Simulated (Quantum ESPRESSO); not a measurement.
**BN: band edges against volume**

How do the gap and the masses of BN follow its volume? The cell was relaxed beforehand at this level; its volume lies 0.2 % under that of the starting entry.

Method: DFT PBE, scalar-relativistic, plane waves, PseudoDojo norm-conserving pseudopotentials, table sr-pbe-0.4.1-standard, in Quantum ESPRESSO 7.5.

Most raw output is cut from this account.

### Step 1. The starting structure

Symmetry: F-43m, No. 216, cubic system. Conventional cell: a = 3.623 Å, b = 3.623 Å, c = 3.623 Å, α = 90.00°, β = 90.00°, γ = 90.00°. Nearest to B lie 4 N at 1.57 Å. Nearest to N lie 4 B at 1.57 Å. Farther neighbours and most contacts between anions are not listed.

### Step 2. Ground state

The ground state of the cell from which the strained cells are made.

scf.in

```
&CONTROL
  calculation = 'scf'
  prefix      = 'x'
  outdir      = './tmp'
  pseudo_dir  = './pseudo'
  tprnfor     = .true.
  tstress     = .true.
/
&SYSTEM
  ibrav       = 0
  nat         = 2
  ntyp        = 2
  ecutwfc     = 84.0
  occupations = 'fixed'
  nbnd        = 6
/
&ELECTRONS
  conv_thr         = 1.0d-12
  mixing_beta      = 0.7
  electron_maxstep = 100
/
ATOMIC_SPECIES
 B      10.8100  B.upf
 N      14.0070  N.upf
CELL_PARAMETERS angstrom
     0.000000000    1.811700691    1.811700691
     1.811700691    0.000000000    1.811700691
     1.811700691    1.811700691    0.000000000
ATOMIC_POSITIONS crystal
 B      0.000000000   0.000000000   0.000000000
 N      0.250000000   0.250000000   0.250000000
K_POINTS automatic
 8 8 8 0 0 0
```

Launch:

```console
$ OMP_NUM_THREADS=1 mpirun -n 4 pw.x -nk 4 -in scf.in > scf.out
```

Elapsed: 2 s, on 4 MPI ranks of Intel Xeon at 2.60GHz (Ice Lake), shared host; peak memory 0.08 GiB.

A gap read on the k-mesh alone can miss the band edges.

This step gave:

- free energy: -364.7088 eV
- energy per atom: -182.3544 eV
- volume per atom: 5.946 Å³
- pressure: 0.001 GPa
- gap on the ground-state mesh: 4.525 eV

At this level the gap is 4.52 eV on the k-mesh of the self-consistent run, which can miss the band edges.

### Step 3. Cell, V/V0 = 1

The unstrained member of the series.

scf.in: that of step 2 with these lines changed.

```diff
@@ -13,7 +13,8 @@
   ecutwfc     = 84.0
-  occupations = 'fixed'
-  nbnd        = 6
+  occupations = 'smearing'
+  smearing    = 'gaussian'
+  degauss     = 0.001
 /
 &ELECTRONS
-  conv_thr         = 1.0d-12
+  conv_thr         = 1.0d-10
   mixing_beta      = 0.7
```

It took 1.9 s on 4 MPI ranks; peak memory 0.08 GiB; 6.7 s of CPU time.

The pressure is 0.00 GPa.

The run ends at a pressure of 0.00 GPa.

### Step 4. Band edges, V/V0 = 1

The curvature is taken from levels at small steps around each extremum, in 13 directions and at two step lengths.

bands.in

```
&CONTROL
  verbosity = 'high'
  calculation = 'bands'
  prefix      = 'x'
  outdir      = './tmp'
  pseudo_dir  = './pseudo'
/
&SYSTEM
  nbnd = 12
  ibrav       = 0
  nat         = 2
  ntyp        = 2
  ecutwfc     = 84.0
  occupations = 'smearing'
  smearing    = 'gaussian'
  degauss     = 0.001
/
&ELECTRONS
  diago_full_acc = .true.
  diago_thr_init = 1.0d-9
  conv_thr         = 1.0d-10
  mixing_beta      = 0.7
  electron_maxstep = 100
/
ATOMIC_SPECIES
 B      10.8100  B.upf
 N      14.0070  N.upf
CELL_PARAMETERS angstrom
     0.000000000    1.811700691    1.811700691
     1.811700691    0.000000000    1.811700691
     1.811700691    1.811700691    0.000000000
ATOMIC_POSITIONS crystal
 B      0.000000000   0.000000000   0.000000000
 N      0.250000000   0.250000000   0.250000000
K_POINTS crystal
 106
   0.000000000 -0.500000000 -0.500000000 1
   0.000000000 -0.488466355 -0.488466355 1
   0.011533645 -0.500000000 -0.488466355 1
   0.011533645 -0.488466355 -0.500000000 1
   0.008155518 -0.491844482 -0.483688963 1
  -0.008155518 -0.491844482 -0.500000000 1
   0.008155518 -0.483688963 -0.491844482 1
  -0.008155518 -0.500000000 -0.491844482 1
      [... 98 more points cut here ...]
```

Launch:

```console
$ OMP_NUM_THREADS=1 mpirun -n 4 pw.x -nk 4 -in bands.in > bands.out
```

Wall time 3.5 s (4 MPI ranks); peak memory 0.08 GiB; 13 s of CPU time.

Principal masses from central differences at 0.008 and 0.03 1/Å; none where several bands meet, where no mass tensor could be fitted or where the gap at the point is too small for a parabola; 0.04 and 0.08 1/Å away from Γ, extrapolated to zero step, since the plane-wave count jumps with k. Band extrema:

```
      band  point  k1    k2    k3  valleys in the zone  degeneracy  E - E_VBM (eV)  direct gap there (eV)  m1 (m_e)  m2 (m_e)  m3 (m_e)  DOS mass of one valley (m_e)  conductivity mass (m_e)  non-parabolicity (1/eV)
conduction      X   0  -0.5  -0.5                    3           1           4.525                  9.399     0.301     0.301     0.916                         0.436                    0.388                        -
   valence      Γ   0     0     0                    1           3               0                  8.843         -         -         -                             -                        -                        -
```

The gap is 4.525 eV.

### Step 5. Cell, V/V0 = 0.98

The volume is imposed; shape and ions relax where symmetry leaves them free.

The cell differs from the one that the last finished run ended in (a 2.562 → 2.545 Å, b 2.562 → 2.545 Å, c 2.562 → 2.545 Å).

scf.in: that of step 3 with these lines changed.

```diff
@@ -26,5 +26,5 @@
 CELL_PARAMETERS angstrom
-     0.000000000    1.811700691    1.811700691
-     1.811700691    0.000000000    1.811700691
-     1.811700691    1.811700691    0.000000000
+     0.000000000    1.799541260    1.799541260
+     1.799541260    0.000000000    1.799541260
+     1.799541260    1.799541260    0.000000000
 ATOMIC_POSITIONS crystal
```

Launch:

```console
$ OMP_NUM_THREADS=1 mpirun -n 4 pw.x -nk 4 -in scf.in > scf.out
```

It took 1.9 s on 4 MPI ranks; peak memory 0.15 GiB.

The pressure is 7.79 GPa.

The run ends at a pressure of 7.79 GPa.

### Step 6. Band edges, V/V0 = 0.98

bands.in

```
&CONTROL
  verbosity = 'high'
  calculation = 'bands'
  prefix      = 'x'
  outdir      = './tmp'
  pseudo_dir  = './pseudo'
/
&SYSTEM
  nbnd = 12
  ibrav       = 0
  nat         = 2
  ntyp        = 2
  ecutwfc     = 84.0
  occupations = 'smearing'
  smearing    = 'gaussian'
  degauss     = 0.001
/
&ELECTRONS
  diago_full_acc = .true.
  diago_thr_init = 1.0d-9
  conv_thr         = 1.0d-10
  mixing_beta      = 0.7
  electron_maxstep = 100
/
ATOMIC_SPECIES
 B      10.8100  B.upf
 N      14.0070  N.upf
CELL_PARAMETERS angstrom
     0.000000000    1.799541260    1.799541260
     1.799541260    0.000000000    1.799541260
     1.799541260    1.799541260    0.000000000
ATOMIC_POSITIONS crystal
 B      0.000000000   0.000000000   0.000000000
 N      0.250000000   0.250000000   0.250000000
K_POINTS crystal
 106
   0.000000000  0.500000000  0.500000000 1
   0.000000000  0.511456235  0.511456235 1
   0.011456235  0.500000000  0.511456235 1
   0.011456235  0.511456235  0.500000000 1
   0.008100782  0.508100782  0.516201564 1
  -0.008100782  0.508100782  0.500000000 1
   0.008100782  0.516201564  0.508100782 1
  -0.008100782  0.500000000  0.508100782 1
      [... 98 more points cut here ...]
```

Launch:

```console
$ OMP_NUM_THREADS=1 mpirun -n 4 pw.x -nk 4 -in bands.in > bands.out
```

The job ended after 3.5 s (4 MPI ranks; peak memory 0.15 GiB).

Principal masses from central differences at 0.008 and 0.03 1/Å; none where several bands meet, where no mass tensor could be fitted or where the gap at the point is too small for a parabola; 0.04 and 0.08 1/Å away from Γ, extrapolated to zero step, since the plane-wave count jumps with k. Band extrema:

```csv
band,point,k1,k2,k3,valleys in the zone,degeneracy,E - E_VBM (eV),direct gap there (eV),m1 (m_e),m2 (m_e),m3 (m_e),DOS mass of one valley (m_e),conductivity mass (m_e),non-parabolicity (1/eV)
conduction,X,0,0.5,0.5,3,1,4.55,9.524,0.3,0.3,0.908,0.434,0.386,-
valence,Γ,0,0,0,1,3,0,8.942,-,-,-,-,-,-
```

The gap is 4.550 eV, +25 meV against the first member of the series.

### Step 7. Cell, V/V0 = 1.02

The cell differs from the one that the last finished run ended in (a 2.545 → 2.579 Å, b 2.545 → 2.579 Å, c 2.545 → 2.579 Å).

scf.in: that of step 5 with these lines changed.

```diff
@@ -26,5 +26,5 @@
 CELL_PARAMETERS angstrom
-     0.000000000    1.799541260    1.799541260
-     1.799541260    0.000000000    1.799541260
-     1.799541260    1.799541260    0.000000000
+     0.000000000    1.823699058    1.823699058
+     1.823699058    0.000000000    1.823699058
+     1.823699058    1.823699058    0.000000000
 ATOMIC_POSITIONS crystal
```

Launch:

```console
$ OMP_NUM_THREADS=1 mpirun -n 4 pw.x -nk 4 -in scf.in > scf.out
```

Elapsed: 2 s, on 4 MPI ranks; peak memory 0.15 GiB; 7.1 s of CPU time.

The pressure is -7.09 GPa.

The run ends at a pressure of -7.09 GPa.

### Step 8. Band edges, V/V0 = 1.02

bands.in

```
&CONTROL
  verbosity = 'high'
  calculation = 'bands'
  prefix      = 'x'
  outdir      = './tmp'
  pseudo_dir  = './pseudo'
/
&SYSTEM
  nbnd = 12
  ibrav       = 0
  nat         = 2
  ntyp        = 2
  ecutwfc     = 84.0
  occupations = 'smearing'
  smearing    = 'gaussian'
  degauss     = 0.001
/
&ELECTRONS
  diago_full_acc = .true.
  diago_thr_init = 1.0d-9
  conv_thr         = 1.0d-10
  mixing_beta      = 0.7
  electron_maxstep = 100
/
ATOMIC_SPECIES
 B      10.8100  B.upf
 N      14.0070  N.upf
CELL_PARAMETERS angstrom
     0.000000000    1.823699058    1.823699058
     1.823699058    0.000000000    1.823699058
     1.823699058    1.823699058    0.000000000
ATOMIC_POSITIONS crystal
 B      0.000000000   0.000000000   0.000000000
 N      0.250000000   0.250000000   0.250000000
K_POINTS crystal
 106
   0.000000000  0.500000000  0.500000000 1
   0.000000000  0.511610029  0.511610029 1
   0.011610029  0.500000000  0.511610029 1
   0.011610029  0.511610029  0.500000000 1
   0.008209530  0.508209530  0.516419060 1
  -0.008209530  0.508209530  0.500000000 1
   0.008209530  0.516419060  0.508209530 1
  -0.008209530  0.500000000  0.508209530 1
      [... 98 more points cut here ...]
```

Launch:

```console
$ OMP_NUM_THREADS=1 mpirun -n 4 pw.x -nk 4 -in bands.in > bands.out
```

It took 3.6 s on 4 MPI ranks; peak memory 0.15 GiB.

Principal masses from central differences at 0.008 and 0.03 1/Å; none where several bands meet, where no mass tensor could be fitted or where the gap at the point is too small for a parabola; 0.04 and 0.08 1/Å away from Γ, extrapolated to zero step, since the plane-wave count jumps with k. Band extrema:

```
      band  point  k1   k2   k3  valleys in the zone  degeneracy  E - E_VBM (eV)  direct gap there (eV)  m1 (m_e)  m2 (m_e)  m3 (m_e)  DOS mass of one valley (m_e)  conductivity mass (m_e)  non-parabolicity (1/eV)
conduction      X   0  0.5  0.5                    3           1             4.5                  9.278     0.302     0.302     0.925                         0.439                     0.39                        -
   valence      Γ   0    0    0                    1           3               0                  8.746         -         -         -                             -                        -                        -
```

The gap is 4.500 eV, -25 meV against the first member of the series.

### Step 9. Cell, V/V0 = 0.96

The cell differs from the one that the last finished run ended in (a 2.579 → 2.528 Å, b 2.579 → 2.528 Å, c 2.579 → 2.528 Å).

scf.in: that of step 7 with these lines changed.

```diff
@@ -26,5 +26,5 @@
 CELL_PARAMETERS angstrom
-     0.000000000    1.823699058    1.823699058
-     1.823699058    0.000000000    1.823699058
-     1.823699058    1.823699058    0.000000000
+     0.000000000    1.787215248    1.787215248
+     1.787215248    0.000000000    1.787215248
+     1.787215248    1.787215248    0.000000000
 ATOMIC_POSITIONS crystal
```

Launch:

```console
$ OMP_NUM_THREADS=1 mpirun -n 4 pw.x -nk 4 -in scf.in > scf.out
```

Wall time 1.8 s (4 MPI ranks); peak memory 0.15 GiB; 6.5 s of CPU time.

The pressure is 16.34 GPa.

The run ends at a pressure of 16.34 GPa.

### Step 10. Band edges, V/V0 = 0.96

bands.in

```
&CONTROL
  verbosity = 'high'
  calculation = 'bands'
  prefix      = 'x'
  outdir      = './tmp'
  pseudo_dir  = './pseudo'
/
&SYSTEM
  nbnd = 12
  ibrav       = 0
  nat         = 2
  ntyp        = 2
  ecutwfc     = 84.0
  occupations = 'smearing'
  smearing    = 'gaussian'
  degauss     = 0.001
/
&ELECTRONS
  diago_full_acc = .true.
  diago_thr_init = 1.0d-9
  conv_thr         = 1.0d-10
  mixing_beta      = 0.7
  electron_maxstep = 100
/
ATOMIC_SPECIES
 B      10.8100  B.upf
 N      14.0070  N.upf
CELL_PARAMETERS angstrom
     0.000000000    1.787215248    1.787215248
     1.787215248    0.000000000    1.787215248
     1.787215248    1.787215248    0.000000000
ATOMIC_POSITIONS crystal
 B      0.000000000   0.000000000   0.000000000
 N      0.250000000   0.250000000   0.250000000
K_POINTS crystal
 106
   0.000000000  0.500000000  0.500000000 1
   0.000000000  0.511377766  0.511377766 1
   0.011377766  0.500000000  0.511377766 1
   0.011377766  0.511377766  0.500000000 1
   0.008045295  0.508045295  0.516090590 1
  -0.008045295  0.508045295  0.500000000 1
   0.008045295  0.516090590  0.508045295 1
  -0.008045295  0.500000000  0.508045295 1
      [... 98 more points cut here ...]
```

Launch:

```console
$ OMP_NUM_THREADS=1 mpirun -n 4 pw.x -nk 4 -in bands.in > bands.out
```

It took 3.5 s on 4 MPI ranks; peak memory 0.15 GiB.

Principal masses from central differences at 0.008 and 0.03 1/Å; none where several bands meet, where no mass tensor could be fitted or where the gap at the point is too small for a parabola; 0.04 and 0.08 1/Å away from Γ, extrapolated to zero step, since the plane-wave count jumps with k. Band extrema:

```
      band  point  k1   k2   k3  valleys in the zone  degeneracy  E - E_VBM (eV)  direct gap there (eV)  m1 (m_e)  m2 (m_e)  m3 (m_e)  DOS mass of one valley (m_e)  conductivity mass (m_e)  non-parabolicity (1/eV)
conduction      X   0  0.5  0.5                    3           1           4.576                  9.653     0.298     0.298     0.899                         0.431                    0.384                        -
   valence      Γ   0    0    0                    1           3               0                  9.043         -         -         -                             -                        -                        -
```

The gap is 4.576 eV, +51 meV against the first member of the series.

### Step 11. Cell, V/V0 = 1.04

The cell differs from the one that the last finished run ended in (a 2.528 → 2.596 Å, b 2.528 → 2.596 Å, c 2.528 → 2.596 Å).

scf.in: that of step 9 with these lines changed.

```diff
@@ -26,5 +26,5 @@
 CELL_PARAMETERS angstrom
-     0.000000000    1.787215248    1.787215248
-     1.787215248    0.000000000    1.787215248
-     1.787215248    1.787215248    0.000000000
+     0.000000000    1.835541592    1.835541592
+     1.835541592    0.000000000    1.835541592
+     1.835541592    1.835541592    0.000000000
 ATOMIC_POSITIONS crystal
```

Launch:

```console
$ OMP_NUM_THREADS=1 mpirun -n 4 pw.x -nk 4 -in scf.in > scf.out
```

Wall time 1.8 s (4 MPI ranks); peak memory 0.15 GiB.

The pressure is -13.54 GPa.

The run ends at a pressure of -13.54 GPa.

### Step 12. Band edges, V/V0 = 1.04

bands.in

```
&CONTROL
  verbosity = 'high'
  calculation = 'bands'
  prefix      = 'x'
  outdir      = './tmp'
  pseudo_dir  = './pseudo'
/
&SYSTEM
  nbnd = 12
  ibrav       = 0
  nat         = 2
  ntyp        = 2
  ecutwfc     = 84.0
  occupations = 'smearing'
  smearing    = 'gaussian'
  degauss     = 0.001
/
&ELECTRONS
  diago_full_acc = .true.
  diago_thr_init = 1.0d-9
  conv_thr         = 1.0d-10
  mixing_beta      = 0.7
  electron_maxstep = 100
/
ATOMIC_SPECIES
 B      10.8100  B.upf
 N      14.0070  N.upf
CELL_PARAMETERS angstrom
     0.000000000    1.835541592    1.835541592
     1.835541592    0.000000000    1.835541592
     1.835541592    1.835541592    0.000000000
ATOMIC_POSITIONS crystal
 B      0.000000000   0.000000000   0.000000000
 N      0.250000000   0.250000000   0.250000000
K_POINTS crystal
 106
   0.000000000  0.500000000  0.500000000 1
   0.000000000  0.511685421  0.511685421 1
   0.011685421  0.500000000  0.511685421 1
   0.011685421  0.511685421  0.500000000 1
   0.008262840  0.508262840  0.516525680 1
  -0.008262840  0.508262840  0.500000000 1
   0.008262840  0.516525680  0.508262840 1
  -0.008262840  0.500000000  0.508262840 1
      [... 98 more points cut here ...]
```

Launch:

```console
$ OMP_NUM_THREADS=1 mpirun -n 4 pw.x -nk 4 -in bands.in > bands.out
```

Elapsed: 3.7 s, on 4 MPI ranks; peak memory 0.15 GiB; 14 s of CPU time.

Principal masses from central differences at 0.008 and 0.03 1/Å; none where several bands meet, where no mass tensor could be fitted or where the gap at the point is too small for a parabola; 0.04 and 0.08 1/Å away from Γ, extrapolated to zero step, since the plane-wave count jumps with k. Band extrema:

```
      band  point  k1   k2   k3  valleys in the zone  degeneracy  E - E_VBM (eV)  direct gap there (eV)  m1 (m_e)  m2 (m_e)  m3 (m_e)  DOS mass of one valley (m_e)  conductivity mass (m_e)  non-parabolicity (1/eV)
conduction      X   0  0.5  0.5                    3           1           4.475                   9.16     0.304     0.304     0.935                         0.442                    0.392                        -
   valence      Γ   0    0    0                    1           3               0                  8.652         -         -         -                             -                        -                        -
```

The gap is 4.475 eV, -50 meV against the first member of the series.

### Step 13. Cell, V/V0 = 0.94

The cell differs from the one that the last finished run ended in (a 2.596 → 2.510 Å, b 2.596 → 2.510 Å, c 2.596 → 2.510 Å).

scf.in: that of step 11 with these lines changed.

```diff
@@ -26,5 +26,5 @@
 CELL_PARAMETERS angstrom
-     0.000000000    1.835541592    1.835541592
-     1.835541592    0.000000000    1.835541592
-     1.835541592    1.835541592    0.000000000
+     0.000000000    1.774716830    1.774716830
+     1.774716830    0.000000000    1.774716830
+     1.774716830    1.774716830    0.000000000
 ATOMIC_POSITIONS crystal
```

Launch:

```console
$ OMP_NUM_THREADS=1 mpirun -n 4 pw.x -nk 4 -in scf.in > scf.out
```

The job ended after 1.7 s (4 MPI ranks; peak memory 0.16 GiB; 6.2 s of CPU time).

The pressure is 25.74 GPa.

The run ends at a pressure of 25.74 GPa.

### Step 14. Band edges, V/V0 = 0.94

bands.in

```
&CONTROL
  verbosity = 'high'
  calculation = 'bands'
  prefix      = 'x'
  outdir      = './tmp'
  pseudo_dir  = './pseudo'
/
&SYSTEM
  nbnd = 12
  ibrav       = 0
  nat         = 2
  ntyp        = 2
  ecutwfc     = 84.0
  occupations = 'smearing'
  smearing    = 'gaussian'
  degauss     = 0.001
/
&ELECTRONS
  diago_full_acc = .true.
  diago_thr_init = 1.0d-9
  conv_thr         = 1.0d-10
  mixing_beta      = 0.7
  electron_maxstep = 100
/
ATOMIC_SPECIES
 B      10.8100  B.upf
 N      14.0070  N.upf
CELL_PARAMETERS angstrom
     0.000000000    1.774716830    1.774716830
     1.774716830    0.000000000    1.774716830
     1.774716830    1.774716830    0.000000000
ATOMIC_POSITIONS crystal
 B      0.000000000   0.000000000   0.000000000
 N      0.250000000   0.250000000   0.250000000
K_POINTS crystal
 106
   0.000000000  0.500000000  0.500000000 1
   0.000000000  0.511298198  0.511298198 1
   0.011298198  0.500000000  0.511298198 1
   0.011298198  0.511298198  0.500000000 1
   0.007989033  0.507989033  0.515978065 1
  -0.007989033  0.507989033  0.500000000 1
   0.007989033  0.515978065  0.507989033 1
  -0.007989033  0.500000000  0.507989033 1
      [... 98 more points cut here ...]
```

Launch:

```console
$ OMP_NUM_THREADS=1 mpirun -n 4 pw.x -nk 4 -in bands.in > bands.out
```

Wall time 3.4 s (4 MPI ranks); peak memory 0.16 GiB.

Principal masses from central differences at 0.008 and 0.03 1/Å; none where several bands meet, where no mass tensor could be fitted or where the gap at the point is too small for a parabola; 0.04 and 0.08 1/Å away from Γ, extrapolated to zero step, since the plane-wave count jumps with k. Band extrema:

```csv
band,point,k1,k2,k3,valleys in the zone,degeneracy,E - E_VBM (eV),direct gap there (eV),m1 (m_e),m2 (m_e),m3 (m_e),DOS mass of one valley (m_e),conductivity mass (m_e),non-parabolicity (1/eV)
conduction,X,0,0.5,0.5,3,1,4.601,9.787,0.297,0.297,0.891,0.429,0.382,-
valence,Γ,0,0,0,1,3,0,9.146,-,-,-,-,-,-
```

The gap is 4.601 eV, +76 meV against the first member of the series.

### Step 15. Cell, V/V0 = 1.06

The cell differs from the one that the last finished run ended in (a 2.510 → 2.612 Å, b 2.510 → 2.612 Å, c 2.510 → 2.612 Å).

scf.in: that of step 13 with these lines changed.

```diff
@@ -26,5 +26,5 @@
 CELL_PARAMETERS angstrom
-     0.000000000    1.774716830    1.774716830
-     1.774716830    0.000000000    1.774716830
-     1.774716830    1.774716830    0.000000000
+     0.000000000    1.847233255    1.847233255
+     1.847233255    0.000000000    1.847233255
+     1.847233255    1.847233255    0.000000000
 ATOMIC_POSITIONS crystal
```

Launch:

```console
$ OMP_NUM_THREADS=1 mpirun -n 4 pw.x -nk 4 -in scf.in > scf.out
```

The job ended after 2 s (4 MPI ranks; peak memory 0.16 GiB).

The pressure is -19.43 GPa.

The run ends at a pressure of -19.43 GPa.

(Continued in part 2 of 2.)

[Launcher and loader lines and one remark on files are left out of these logs.]

[Logs are printed without paths, hosts, clocks, repeated set-up lines and the standing remarks that a program may print on its own settings, such as how far it seeks lower states.]

[Hosts, paths, dates, database ids (printed as entryN), source tags and the programs' standing remarks are cut or masked in the printed files.]
